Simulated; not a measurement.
## The substitutional impurity W_Al in AlN (P6_3mc) at charge 0

Aim: the structure, spin and electronic states of W_Al in AlN (P6_3mc) with charge 0. The model is a cell of 72 host atoms with 1 Al taken out and 1 W put in.

Main program and level: unnamed code; plane-wave PAW DFT, r2SCAN; relaxation and single points of a defect supercell.

## (1) The structure

The cell holds 72 atoms: 35 Al, 36 N and 1 W. Its edges and angles: a = 9.320 Å, b = 9.320 Å, c = 9.956 Å, α = 90.0°, β = 90.0°, γ = 120.0°. It derives from AlN (space group P6_3mc). Nearest the centre at fractional (0.444, 0.556, 0.500): W34 at 0.00 Å, N11 at 1.89 Å, N43 at 1.89 Å, N35 at 1.89 Å, N40 at 1.90 Å, Al9 at 3.07 Å, Al13 at 3.07 Å, Al41 at 3.07 Å.

Coordinates:

```xyz
72
Lattice="9.3196 0.0000 0.0000 -4.6598 8.0710 0.0000 0.0000 0.0000 9.9565" Properties=species:S:1:pos:R:3 pbc="T T T"
Al    1.5533    0.8968    2.4852
Al    0.0000    1.7936    4.9743
N     1.5533    0.8968    4.3848
N     0.0000    1.7936    1.8957
Al    1.5533    0.8968    7.4634
Al    0.0000    1.7936    9.9525
N     1.5533    0.8968    9.3631
N     0.0000    1.7936    6.8739
Al    0.0000    3.5871    2.4852
Al   -1.5533    4.4839    4.9743
N     0.0000    3.5871    4.3848
N    -1.5533    4.4839    1.8957
Al    0.0000    3.5871    7.4634
Al   -1.5533    4.4839    9.9525
N     0.0000    3.5871    9.3631
N    -1.5533    4.4839    6.8739
Al   -1.5533    6.2774    2.4852
Al   -3.1065    7.1742    4.9743
N    -1.5533    6.2774    4.3848
N    -3.1065    7.1742    1.8957
Al   -1.5533    6.2774    7.4634
Al   -3.1065    7.1742    9.9525
N    -1.5533    6.2774    9.3631
N    -3.1065    7.1742    6.8739
Al    4.6598    0.8968    2.4852
Al    3.1065    1.7936    4.9743
N     4.6598    0.8968    4.3848
N     3.1065    1.7936    1.8957
Al    4.6598    0.8968    7.4634
Al    3.1065    1.7936    9.9525
N     4.6598    0.8968    9.3631
N     3.1065    1.7936    6.8739
Al    3.1065    3.5871    2.4852
W     1.5533    4.4839    4.9743
N     3.1065    3.5871    4.3848
N     1.5533    4.4839    1.8957
Al    3.1065    3.5871    7.4634
Al    1.5533    4.4839    9.9525
N     3.1065    3.5871    9.3631
N     1.5533    4.4839    6.8739
Al    1.5533    6.2774    2.4852
Al    0.0000    7.1742    4.9743
N     1.5533    6.2774    4.3848
N     0.0000    7.1742    1.8957
Al    1.5533    6.2774    7.4634
Al    0.0000    7.1742    9.9525
N     1.5533    6.2774    9.3631
N     0.0000    7.1742    6.8739
Al    7.7663    0.8968    2.4852
Al    6.2130    1.7936    4.9743
N     7.7663    0.8968    4.3848
N     6.2130    1.7936    1.8957
Al    7.7663    0.8968    7.4634
Al    6.2130    1.7936    9.9525
N     7.7663    0.8968    9.3631
N     6.2130    1.7936    6.8739
Al    6.2130    3.5871    2.4852
Al    4.6598    4.4839    4.9743
N     6.2130    3.5871    4.3848
N     4.6598    4.4839    1.8957
Al    6.2130    3.5871    7.4634
Al    4.6598    4.4839    9.9525
N     6.2130    3.5871    9.3631
N     4.6598    4.4839    6.8739
Al    4.6598    6.2774    2.4852
Al    3.1065    7.1742    4.9743
N     4.6598    6.2774    4.3848
N     3.1065    7.1742    1.8957
Al    4.6598    6.2774    7.4634
Al    3.1065    7.1742    9.9525
N     4.6598    6.2774    9.3631
N     3.1065    7.1742    6.8739
```

Known beforehand: the electronic dielectric constant, (4.49, 4.49, 4.72), and the static one, (8.15, 8.15, 9.65), computed on the host (DFPT, PBEsol, on the r2SCAN cell), and a cell off the functional's own equilibrium shifts the ionic part.

The cell's shortest repeat is 9.3 Å.

The run is spin-polarised, with the moment locked to 1 μB.

## (2) Relaxing the atoms, r2SCAN

Each atom starts 0.05 Å or so off its site in a random direction: a symmetric start keeps its symmetry, and would miss off-centre moves and Jahn–Teller distortions. Forces are taken at one point at (¼, ¼, ¼). The electron count is odd, so at least one spin is unpaired; this run locks the moment at 1 μB.

q0_M1.relax/input.yaml

```yaml
crystal:
  lattice:
    - [9.31956554, 9.0e-08, 0.0]
    - [-4.65978284, 8.07098046, 0.0]
    - [0.0, 0.0, 9.95647772]
  atoms:
    - { symbol: Al, position: [0.22222222, 0.11111111, 0.24960167] }
    - { symbol: Al, position: [0.11111111, 0.22222222, 0.49960167] }
    - { symbol: "N", position: [0.22222222, 0.11111111, 0.44039833] }
    - { symbol: "N", position: [0.11111111, 0.22222222, 0.19039833] }
    - { symbol: Al, position: [0.22222222, 0.11111111, 0.74960167] }
    - { symbol: Al, position: [0.11111111, 0.22222222, 0.99960167] }
    - { symbol: "N", position: [0.22222222, 0.11111111, 0.94039833] }
    - { symbol: "N", position: [0.11111111, 0.22222222, 0.69039833] }
    - { symbol: Al, position: [0.22222222, 0.44444444, 0.24960167] }
    - { symbol: Al, position: [0.11111111, 0.55555556, 0.49960167] }
    - { symbol: "N", position: [0.22222222, 0.44444444, 0.44039833] }
    - { symbol: "N", position: [0.11111111, 0.55555556, 0.19039833] }
    - { symbol: Al, position: [0.22222222, 0.44444444, 0.74960167] }
    - { symbol: Al, position: [0.11111111, 0.55555556, 0.99960167] }
    - { symbol: "N", position: [0.22222222, 0.44444444, 0.94039833] }
    - { symbol: "N", position: [0.11111111, 0.55555556, 0.69039833] }
    - { symbol: Al, position: [0.22222222, 0.77777778, 0.24960167] }
    - { symbol: Al, position: [0.11111111, 0.88888889, 0.49960167] }
    - { symbol: "N", position: [0.22222222, 0.77777778, 0.44039833] }
    - { symbol: "N", position: [0.11111111, 0.88888889, 0.19039833] }
    - { symbol: Al, position: [0.22222222, 0.77777778, 0.74960167] }
    - { symbol: Al, position: [0.11111111, 0.88888889, 0.99960167] }
    - { symbol: "N", position: [0.22222222, 0.77777778, 0.94039833] }
    - { symbol: "N", position: [0.11111111, 0.88888889, 0.69039833] }
    - { symbol: Al, position: [0.55555556, 0.11111111, 0.24960167] }
    - { symbol: Al, position: [0.44444444, 0.22222222, 0.49960167] }
    - { symbol: "N", position: [0.55555556, 0.11111111, 0.44039833] }
    - { symbol: "N", position: [0.44444444, 0.22222222, 0.19039833] }
    - { symbol: Al, position: [0.55555556, 0.11111111, 0.74960167] }
    - { symbol: Al, position: [0.44444444, 0.22222222, 0.99960167] }
    - { symbol: "N", position: [0.55555556, 0.11111111, 0.94039833] }
    - { symbol: "N", position: [0.44444444, 0.22222222, 0.69039833] }
    - { symbol: Al, position: [0.55555556, 0.44444444, 0.24960167] }
    - { symbol: W, position: [0.44444444, 0.55555556, 0.49960167], spin: 1.0 }
    - { symbol: "N", position: [0.55555556, 0.44444444, 0.44039833] }
    - { symbol: "N", position: [0.44444444, 0.55555556, 0.19039833] }
    - { symbol: Al, position: [0.55555556, 0.44444444, 0.74960167] }
    - { symbol: Al, position: [0.44444444, 0.55555556, 0.99960167] }
    - { symbol: "N", position: [0.55555556, 0.44444444, 0.94039833] }
    - { symbol: "N", position: [0.44444444, 0.55555556, 0.69039833] }
    - { symbol: Al, position: [0.55555556, 0.77777778, 0.24960167] }
    - { symbol: Al, position: [0.44444444, 0.88888889, 0.49960167] }
    - { symbol: "N", position: [0.55555556, 0.77777778, 0.44039833] }
    - { symbol: "N", position: [0.44444444, 0.88888889, 0.19039833] }
    - { symbol: Al, position: [0.55555556, 0.77777778, 0.74960167] }
    - { symbol: Al, position: [0.44444444, 0.88888889, 0.99960167] }
    - { symbol: "N", position: [0.55555556, 0.77777778, 0.94039833] }
    - { symbol: "N", position: [0.44444444, 0.88888889, 0.69039833] }
    - { symbol: Al, position: [0.88888889, 0.11111111, 0.24960167] }
    - { symbol: Al, position: [0.77777778, 0.22222222, 0.49960167] }
    - { symbol: "N", position: [0.88888889, 0.11111111, 0.44039833] }
    - { symbol: "N", position: [0.77777778, 0.22222222, 0.19039833] }
    - { symbol: Al, position: [0.88888889, 0.11111111, 0.74960167] }
    - { symbol: Al, position: [0.77777778, 0.22222222, 0.99960167] }
    - { symbol: "N", position: [0.88888889, 0.11111111, 0.94039833] }
    - { symbol: "N", position: [0.77777778, 0.22222222, 0.69039833] }
    - { symbol: Al, position: [0.88888889, 0.44444444, 0.24960167] }
    - { symbol: Al, position: [0.77777778, 0.55555556, 0.49960167] }
    - { symbol: "N", position: [0.88888889, 0.44444444, 0.44039833] }
    - { symbol: "N", position: [0.77777778, 0.55555556, 0.19039833] }
    - { symbol: Al, position: [0.88888889, 0.44444444, 0.74960167] }
    - { symbol: Al, position: [0.77777778, 0.55555556, 0.99960167] }
    - { symbol: "N", position: [0.88888889, 0.44444444, 0.94039833] }
    - { symbol: "N", position: [0.77777778, 0.55555556, 0.69039833] }
    - { symbol: Al, position: [0.88888889, 0.77777778, 0.24960167] }
    - { symbol: Al, position: [0.77777778, 0.88888889, 0.49960167] }
    - { symbol: "N", position: [0.88888889, 0.77777778, 0.44039833] }
    - { symbol: "N", position: [0.77777778, 0.88888889, 0.19039833] }
    - { symbol: Al, position: [0.88888889, 0.77777778, 0.74960167] }
    - { symbol: Al, position: [0.77777778, 0.88888889, 0.99960167] }
    - { symbol: "N", position: [0.88888889, 0.77777778, 0.94039833] }
    - { symbol: "N", position: [0.77777778, 0.88888889, 0.69039833] }
  host:
    repeats: [3, 3, 2]
    atoms:
      - { symbol: Al, position: [0.66666667, 0.33333333, 0.49920333] }
      - { symbol: Al, position: [0.33333333, 0.66666667, 0.99920333] }
      - { symbol: "N", position: [0.66666667, 0.33333333, 0.88079667] }
      - { symbol: "N", position: [0.33333333, 0.66666667, 0.38079667] }
basis:
  ecutwfc: 500
  xc_grid: 2
hamiltonian:
  xc: r2scan
  pseudopotentials: { kind: paw, paw: { folder: soft_1 } }
kpoints:
  mp_grid: { grid: [1, 1, 1], shift: [0.25, 0.25, 0.25] }
magnetization:
  spin_polarized: true
  initial_magnetization: 1
  spin_locking: { lock_magnetization: hard }
scf:
  occupations: { method: fixed }
  max_iter: 60
output:
  forces: true
  charged_corrections:
    epsilon: [4.49, 4.49, 4.72]
    static_epsilon: [8.15, 8.15, 9.65]
    defect_position: [0.444444, 0.555556, 0.499602]
relax:
  f_tol: 0.02
  max_steps: 80
  random_displacement: { amplitude: 0.05, seed: 3309 }
checkpoint:
  write: "../q0_M1.relax.run"
  compress: false
  write_wavefunctions: true
  write_every: 100000
```

Command:

```
dft run input.yaml --threads 8 --pin off --max-ram 15073MiB --backend cpu --events-out ev --progress --plain --runs-dir out
```

Numbers of over 12 decimals in the logs are rounded to 6 here.

The log of the run:

```text
[... repeated set-up lines and file paths are left out, and long positions are rounded to six places ...]
Warning: This run holds its total moment fixed (magnetization.spin_locking.lock_magnetization: hard) and mixes its density by anderson or broyden (scf.mixing.algorithm, typed or taken by auto). [...]
Engine: dft, aarch64-unknown-linux-gnu
Pseudopotentials: kind: paw
Pseudopotential: Al, paw, valence charge 3, recommended cutoff 500 eV (meta_gga), soft_1/Al.paw
Pseudopotential: N, paw, valence charge 5, recommended cutoff 500 eV (meta_gga), soft_1/N.paw
Pseudopotential: W, paw, valence charge 14, recommended cutoff 500 eV (meta_gga), soft_1/W.paw
Functional definition: r2SCAN
  parameter k0 = 0.174
  parameter k1 = 0.065
  parameter a1 = 4.9479
  exchange = r2scan_x(k0 = k0, k1 = k1, a1 = a1)
  correlation = r2scan_c
Crystal: 72 atoms, lattice volume = 748.907 Å³
Basis set: ecut = 500 eV, 18913 PW (Γ), exchange–correlation on 144×144×150 points (8 copies of the dense FFT grid, shifted against one another)
Bands: 222, of which v1, the nominal top of the filled ones, is band 150 counted from 1 (149 counted from 0)
Symmetry: 1 space group operations
k-points: 1
Non-local potential: Al, projectors of the file, l = 0: 2, l = 1: 2, l = 2: 1
Non-local potential: N, projectors of the file, l = 0: 2, l = 1: 2, l = 2: 1
Non-local potential: W, projectors of the file, l = 0: 3, l = 1: 2, l = 2: 2, l = 3: 1
PAW form: soft (Blöchl's): semilocal exchange-correlation on the pseudo side does not see the compensation charge
PAW frozen core: Al, regenerated for the run's functional (the file was generated under x = pbe(κ = 0.804, μ = 0.219515), c = pbe(β = 0.066725))
PAW frozen core: N, regenerated for the run's functional (the file was generated under x = pbe(κ = 0.804, μ = 0.219515), c = pbe(β = 0.066725))
PAW frozen core: W, regenerated for the run's functional (the file was generated under x = pbe(κ = 0.804, μ = 0.219515), c = pbe(β = 0.066725))
PAW one-centre angular grid: Al, 302 points (default); XC on 160 Gauss nodes
PAW one-centre angular grid: N, 302 points (default); XC on 160 Gauss nodes
PAW one-centre angular grid: W, 590 points (default); XC on 160 Gauss nodes
Initial density: superposition of atomic densities (chi_scale 0.1, normalization cell, long waves kept (reshape's long-wave potential 0.05 eV rms))
Starting moments: Σ|m| = 1 μB on 1 of 72 sites
Initial wavefunctions: pseudopotential atomic-orbital guess
Functional: x = r2scan, c = r2scan; τ floored in thin density (d = 2e-4 eV/Å³)
SCF iter   1: F=—  HF=-43310.072531 eV  |F-HF|=—  |Δ(HF+E_count)|=         —  Δρ=6.79e-2 (↑6.79e-2 ↓6.76e-2)  dr2=1.67e2  dr2_τ=4.95e0  dr2_m=1.91e-1  M=1.000 μB ∫|m|=1.094 μB  β_m=1.20  ethr=3.10e-3  ⟨swp⟩=4.5  Hψ=1444  notcnv=0  defer=137
preconditioner: auto → Resta (q_TF=auto, 2.341 Å⁻¹)  ε∞=3.4  [insulator: Δε(μ)=0.040 eV  Ē_g=15.093 eV  n_scr=162 (ndim 8)  ℏωp=23.1 eV  f_vac=0.000  ε∞_Penn≈3.4]
spin=Collinear: Resta preconditioning applied to the charge; magnetization (m = ρ↑ − ρ↓) channel mixes plain (no charge-response kernel on spin).
SCF iter   2: F=—  HF=-43277.298013 eV  |F-HF|=—  |Δ(HF+E_count)|=    3.28e1  Δρ=3.52e-2 (↑3.52e-2 ↓3.52e-2)  dr2=4.53e1  dr2_τ=3.87e-1  dr2_m=1.43e-2  M=1.000 μB ∫|m|=1.302 μB  β_m=1.20  ethr=3.10e-3  ⟨swp⟩=3.0  Hψ=769  notcnv=0  defer=141  κ⁻¹=1.0e0(r=1)
SCF iter   3: F=—  HF=-43273.033722 eV  |F-HF|=—  |Δ(HF+E_count)|=    4.26e0  Δρ=1.77e-2 (↑1.77e-2 ↓1.76e-2)  dr2=5.79e0  dr2_τ=6.35e-2  dr2_m=2.20e-2  M=1.000 μB ∫|m|=1.775 μB  β_m=1.20  ethr=3.10e-3  ⟨swp⟩=3.0  Hψ=766  notcnv=0  defer=140  κ⁻¹=6.4e-2(r=2)
SCF iter   4: F=—  HF=-43273.778794 eV  |F-HF|=—  |Δ(HF+E_count)|=   7.45e-1  Δρ=1.20e-2 (↑1.18e-2 ↓1.20e-2)  dr2=2.19e0  dr2_τ=3.12e-2  dr2_m=9.25e-3  M=1.000 μB ∫|m|=2.062 μB  β_m=1.20  ethr=1.94e-3  ⟨swp⟩=2.0  Hψ=468  notcnv=0  defer=138  κ⁻¹=6.7e-3(r=3)
SCF iter   5: F=—  HF=-43273.906956 eV  |F-HF|=—  |Δ(HF+E_count)|=   1.28e-1  Δρ=3.25e-3 (↑3.25e-3 ↓2.77e-3)  dr2=1.63e-1  dr2_τ=1.01e-2  dr2_m=1.04e-2  M=1.000 μB ∫|m|=2.269 μB  β_m=1.20  ethr=7.33e-4  ⟨swp⟩=2.5  Hψ=620  notcnv=0  defer=141  κ⁻¹=1.2e-3(r=4)
SCF iter   6: F=—  HF=-43274.005562 eV  |F-HF|=—  |Δ(HF+E_count)|=   9.86e-2  Δρ=1.31e-3 (↑1.22e-3 ↓1.31e-3)  dr2=3.37e-2  dr2_τ=3.67e-4  dr2_m=6.44e-4  M=1.000 μB ∫|m|=2.192 μB  β_m=1.20  ethr=5.47e-5  ⟨swp⟩=3.0  Hψ=770  notcnv=0  defer=141  κ⁻¹=4.7e-4(r=5)
SCF iter   7: F=—  HF=-43274.005946 eV  |F-HF|=—  |Δ(HF+E_count)|=   3.84e-4  Δρ=8.63e-4 (↑7.20e-4 ↓8.63e-4)  dr2=1.24e-2  dr2_τ=1.45e-4  dr2_m=1.69e-4  M=1.000 μB ∫|m|=2.180 μB  β_m=1.20  ethr=1.13e-5  ⟨swp⟩=3.0  Hψ=612  notcnv=0  defer=141  κ⁻¹=5.7e-5(r=6)
SCF iter   8: F=—  HF=-43274.008205 eV  |F-HF|=—  |Δ(HF+E_count)|=   2.26e-3  Δρ=3.21e-4 (↑3.21e-4 ↓3.19e-4)  dr2=2.55e-3  dr2_τ=2.33e-5  dr2_m=2.92e-5  M=1.000 μB ∫|m|=2.179 μB  β_m=1.20  ethr=4.16e-6  ⟨swp⟩=3.0  Hψ=617  notcnv=0  defer=141  κ⁻¹=1.2e-5(r=7)
SCF iter   9: F=—  HF=-43274.008384 eV  |F-HF|=—  |Δ(HF+E_count)|=   1.78e-4  Δρ=1.45e-4 (↑1.45e-4 ↓1.25e-4)  dr2=4.15e-4  dr2_τ=4.95e-6  dr2_m=1.49e-5  M=1.000 μB ∫|m|=2.178 μB  β_m=1.20  ethr=8.54e-7  ⟨swp⟩=2.0  Hψ=747  notcnv=0  defer=141  κ⁻¹=4.0e-6(r=8)
[...]
relax step  13: F+E_penalty+E_count = -43277.35310116 eV  Δ(F+E_penalty+E_count) = -6.721e-3 eV  max|allowed force component| = 8.849e-2 eV/Å  Δτ_max = 0.0352 Å  (13 SCF iters, accepted)
relax step  14: F+E_penalty+E_count = -43277.35446984 eV  Δ(F+E_penalty+E_count) = -1.369e-3 eV  max|allowed force component| = 4.686e-2 eV/Å  Δτ_max = 0.0158 Å  (8 SCF iters, dr2 threshold 7.44e-7 eV, accepted)
relax step  15: F+E_penalty+E_count = -43277.35458644 eV  Δ(F+E_penalty+E_count) = -1.166e-4 eV  max|allowed force component| = 1.374e-2 eV/Å  Δτ_max = 0.0039 Å  (7 SCF iters, dr2 threshold 5.99e-7 eV, accepted)
[...]
relax step  16: F+E_penalty+E_count = -43277.35458649 eV  Δ(F+E_penalty+E_count) = -4.339e-8 eV  max|allowed force component| = 1.356e-2 eV/Å  Δτ_max = 0.0000 Å  (4 SCF iters, accepted)
NSCF: frozen V_eff on 1 k-points
the band table was solved once a step of the walk had ended and its energy, with any forces and stress, was formed, with the checks that follow a solve (2407 applications of the Hamiltonian). They found nothing against the state; [...]
iter 1 solved again at ethr=2.08e-12 eV; its pass at ethr=3.10e-3 eV (dr2=6.21e-9 eV) is discarded
SCF iter   1: F=—  HF=-43277.354586 eV  |F-HF|=—  |Δ(HF+E_count)|=         —  Δρ=8.24e-7 (↑3.98e-7 ↓8.24e-7)  dr2=6.20e-9  dr2_τ=1.21e-10  dr2_m=8.08e-10  M=1.000 μB ∫|m|=1.344 μB  β_m=1.20  ethr=2.08e-12  ⟨swp⟩=2.0  Hψ=1531  notcnv=0
SCF iter   2: F=-43277.354586 eV  HF=-43277.354586 eV  |F-HF|=7.86e-10  |Δ(HF+E_count)|=   2.90e-9  Δρ=7.52e-7 (↑3.83e-7 ↓7.52e-7)  dr2=5.91e-9  dr2_τ=6.03e-11  dr2_m=3.79e-10  M=1.000 μB ∫|m|=1.344 μB  ethr=2.07e-12  ⟨swp⟩=3.0  Hψ=1046  notcnv=0
SCF 17 converged in 2 iterations: F = -43277.354586 eV  dr2 = 5.91e-9
NSCF: frozen V_eff on 1 k-points
the band table was solved once a step of the walk had ended and its energy, with any forces and stress, was formed, with the checks that follow a solve (1591 applications of the Hamiltonian). They found nothing against the state; [...]
SCF converged after 2 iterations
Stability not checked: this state was not tested for a lower state beside it, because the mixer in use, unlike msr1, does not test its closes by its own steps (another_mixer; see scf.mixing.algorithm and scf.lower_state_search)
Magnetization: 1.0000 μB (150.0000 up, 149.0000 down)
Absolute magnetization: 1.3566 μB (∫|ρ↑−ρ↓|, with the PAW one-centre terms)
Spin contamination: 0.0975 ħ² per cell (⟨S²⟩ above its minimum at these occupations)
Per-site moments (μB) at R_I (Å): [(9.343639323968367e-5, 0.777531), (0.0014278, 0.766158), (-0.000187492, 0.778349), [... 69 left out ...]
Free energy (F): -43277.354586 eV
Harris-Foulkes:  -43277.354586 eV  (|F-HF|=7.86e-10)
Internal energy: -43277.354586 eV  (E = F + TS)
E sigma→0 (E₀):  -43277.354586 eV
Fermi energy:    10.718108 (↑ 10.409797, ↓ 10.718108) eV
--- Per-component energies (eV) ---
  E_band       = 209.644010
  E_kinetic    = 6087.424530
  E_local      = -9081.729814  (includes V_loc(G=0)·N_el)
  E_nonlocal   = 1539.011125
  E_hartree    = 3473.157857
  E_xc         = -3682.728374
  E_vxc        = -4466.233280  (∫ρ·V_xc dr)
  E_paw        = -29913.368438  (= ΣΔE_a)
  E_vpaw       = -1053.466461  (= ΣTr[D̂ρ^β])
  E_aug_tail   = 0.000466  (compensation charges beyond the density's cutoff)
  E_vtau       = 238.321849  (kinetic-family band-sum trace: ∫τ·v_τ [+ j·A + Jᵃ·Aᵃ] dr)
  E_ewald      = -11695.365668
  E_core_change = -3.756270  (= ΣΔE_core)
  E_smearing   = -0.000000  (= −TS)
  E_closure    = 0.000000  (closes the sum)
  Σ components = -43277.354586   (vs F -43277.354586, Δ=0.00e0)
--- Forces (eV/Å), atoms counted from 1 ---
  atom   1  Al    -0.00007084    -0.00039658     0.00074168
  atom   2  Al    -0.00294853     0.00449832    -0.00070429
  [... 6 atoms left out ...]
  atom   9  Al     0.00036371     0.00171440     0.00671201
  [... 1 atom left out ...]
  atom  11  N     -0.00967952    -0.00803345    -0.00210646
  [... 1 atom left out ...]
  atom  13  Al    -0.00100949     0.00100558    -0.00043666
  [... 20 atoms left out ...]
  atom  34  W      0.00655333     0.01362556     0.00914079
  atom  35  N     -0.00198211    -0.00582668    -0.00138066
  [... 1 atom left out ...]
  atom  37  Al     0.00031731    -0.00020108     0.00390129
  [... 2 atoms left out ...]
  atom  40  N     -0.00010243     0.00007640    -0.00142200
  atom  41  Al     0.00099282    -0.00087177    -0.00190465
  [... 1 atom left out ...]
  atom  43  N     -0.00412907    -0.00691297     0.00259211
  [... 1 atom left out ...]
  atom  45  Al    -0.00202582     0.00030647     0.00385456
  [... 27 atoms left out ...]
  max |Σ_I F_I| component: 7.43e-2 eV/Å
--- Band table (eV) ---
  k-point 0 ↑: bands = ["-65.9871", "-30.2931", "-29.6233", "-29.5444", [... 214 left out ...] "18.0491", "18.1127", "18.1533", "18.2411"]
  k-point 0 ↓: bands = ["-65.6057", "-29.5415", "-29.4106", "-28.8538", [... 214 left out ...] "18.0565", "18.1236", "18.1644", "18.2577"]
--- Relaxed structure (16 steps of the walk, 13 accepted, 0 SCFs on fresh bases) ---
  F+E_penalty+E_count = -43277.35458649 eV   max|allowed force component| = 1.356e-2 eV/Å
  atoms:
    - { symbol: Al, position: [0.222808, 0.111966, 0.249900] }
    - { symbol: Al, position: [0.106429, 0.216397, 0.502885] }
    [... 6 atoms left out ...]
    - { symbol: Al, position: [0.214671, 0.441352, 0.245775] }
    [... 1 atom left out ...]
    - { symbol: N, position: [0.197003, 0.430064, 0.435293] }
    [... 1 atom left out ...]
    - { symbol: Al, position: [0.225474, 0.446604, 0.748531] }
    [... 20 atoms left out ...]
    - { symbol: W, position: [0.439728, 0.560092, 0.462368] }
    - { symbol: N, position: [0.566550, 0.434653, 0.439228] }
    [... 1 atom left out ...]
    - { symbol: Al, position: [0.554871, 0.445899, 0.747841] }
    [... 2 atoms left out ...]
    - { symbol: N, position: [0.445093, 0.555680, 0.686601] }
    - { symbol: Al, position: [0.559395, 0.786066, 0.246142] }
    [... 1 atom left out ...]
    - { symbol: N, position: [0.570938, 0.803699, 0.435476] }
    [... 1 atom left out ...]
    - { symbol: Al, position: [0.554211, 0.775353, 0.748405] }
    [... 27 atoms left out ...]
```

Elapsed: 4.7 min, on 8 threads of Arm Neoverse V1, shared host; peak memory 2.8 GiB.

(Part 1 of 2 ends here.)

[Logs are printed without paths, hosts, clocks, repeated set-up lines and the standing remarks that a program may print on its own settings, such as how far it seeks lower states.]

[Hosts, paths, dates, database ids (printed as entryN), source tags and the programs' standing remarks are cut or masked in the printed files.]

[A defect's name tells the site on which it was built; relaxed atoms can leave that site.]

[For some hosts the program warned that the k-mesh of the response run may be too coarse for force constants and the static dielectric constant; such warnings are not shown here.]
